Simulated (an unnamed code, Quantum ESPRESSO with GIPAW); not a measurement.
# 39K: structure against shift in 14 solids

All values are calculated: GIPAW with PBEsol, plane-wave PAW files from pslibrary 1.0.0 recipes, without spin-orbit coupling and without the macroscopic shape term, which differs by a few ppm between crystals (Quantum ESPRESSO with GIPAW, a patched development version); field gradients by the unnamed code, PAW set soft_2.

Some cells are computed entries of the Materials Project and may be hypothetical forms.

One K site from each crystal (a cation's neighbours lie within 1.2 to 1.3 times its shortest bond, with room for larger anions, an anion's are the cations that count it, and covalent partners count by their radii):

```tsv
crystal	space group	surroundings	neighbours	mean bond (Å)	σ_iso (ppm)	span (ppm)	|C_Q| (MHz)
KAsF6	R-3	KF12	12	2.903	1241.6	5.9	0.86
KNbF6	P4_2/mcm	KF8	8	2.803	1238.5	12.5	0.91
KBF4	Pnma	KF12	12	2.935	1228.6	13.5	0.97
K2TiF6	P-3m1	KF12	12	2.895	1226.0	0.9	0.12
KCaF3	P2_1/m	KF9	9	2.975	1210.0	17.3	1.41
KH2PO4	C222_1	KO10	10	3.041	1207.1	33.7	1.52
KHF2	I4/mcm	KF8	8	2.766	1197.3	16.2	0.12
K3YV2O8	P-3m1	KO10	10	2.996	1179.4	50.0	0.67
KF	Pm-3m	KF8	8	2.822	1178.8	0.0	0.00
KRb2ScF6	P2_1/c	KF6	6	2.576	1176.1	7.4	0.49
K2LiAlF6	Fm-3m	KF12	12	2.776	1173.1	0.0	0.00
KRb2InF6	I4/m	KF6	6	2.545	1168.6	16.2	1.52
```

Ranges by kind of site: F12: 1173.1 to 1241.6 ppm (4 sites); F8: 1178.8 to 1238.5 ppm (3 sites); O10: 1179.4 to 1207.1 ppm (2 sites); F6: 1168.6 to 1176.1 ppm (2 sites).

Among the sites bound to F alone, mean σ_iso rises by 45 ppm as the coordination number goes from 6 to 12.

**Question.** Estimate the values for two more sites:

```tsv
crystal	space group	surroundings	neighbours	mean bond (Å)
KNbF6	P-4c2	KF8	8	2.802
K2SbF5	Cmcm	KF12	12	2.993
```

Calculated:

```tsv
crystal	space group	surroundings	neighbours	mean bond (Å)	σ_iso (ppm)	span (ppm)	|C_Q| (MHz)
KNbF6	P-4c2	KF8	8	2.802	1237.6	12.0	0.83
K2SbF5	Cmcm	KF12	12	2.993	1211.2	4.4	0.35
```

KNbF6 (P-4c2) lies inside the range of the 3 listed sites of the same kind. K2SbF5 (Cmcm) lies inside the range of the 4 listed sites of the same kind.

Measured cost of this study's runs, whether or not they are used above (PBEsol), on shared hosts:

| program | run | formula | atoms | k-mesh | cutoff | hardware | runs | wall time |
| --- | --- | --- | --- | --- | --- | --- | --- | --- |
| unnamed code | SCF and fields at the nuclei | K2SbF5 | 16 | 3×3×3 | 420 eV | 8 threads of Arm Neoverse V2 | 1 | 1.1 s |
| unnamed code | SCF and fields at the nuclei | various | 8 to 24 | 2×3×3 to 4×4×4 | 420 eV | 4 threads of Arm Neoverse V1 | 5 | 1.1 to 8.1 s each |
| unnamed code | SCF and fields at the nuclei | various | 2 to 16 | 3×3×4 to 5×5×5 | 420 eV | 4 threads of Arm Neoverse V2 | 5 | 0.67 to 3.4 s each |
| unnamed code | SCF and fields at the nuclei | KRb2ScF6 | 20 | 4×3×2 | 420 eV | 8 threads of Arm Neoverse V1 | 1 | 3.3 s |
| unnamed code | SCF and fields at the nuclei | KNbF6 | 16 | 3×3×2 | 420 eV | 4 threads of Intel Xeon Platinum 8488C (Sapphire Rapids) | 1 | 4 s |
| unnamed code | SCF and fields at the nuclei | KHF2 | 8 | 4×4×4 | 420 eV | 4 threads of Arm Neoverse N1 | 1 | 2.1 s |

Each time is that of one step. Some steps read the files of earlier runs, which need not all be listed here.

[Logs are printed without paths, hosts, clocks, repeated set-up lines and the standing remarks that a program may print on its own settings, such as how far it seeks lower states.]

[Hosts, paths, dates, database ids (printed as entryN), source tags and the programs' standing remarks are cut or masked in the printed files.]

[This study's Quantum ESPRESSO runs used a patched development version (8.0dev).]
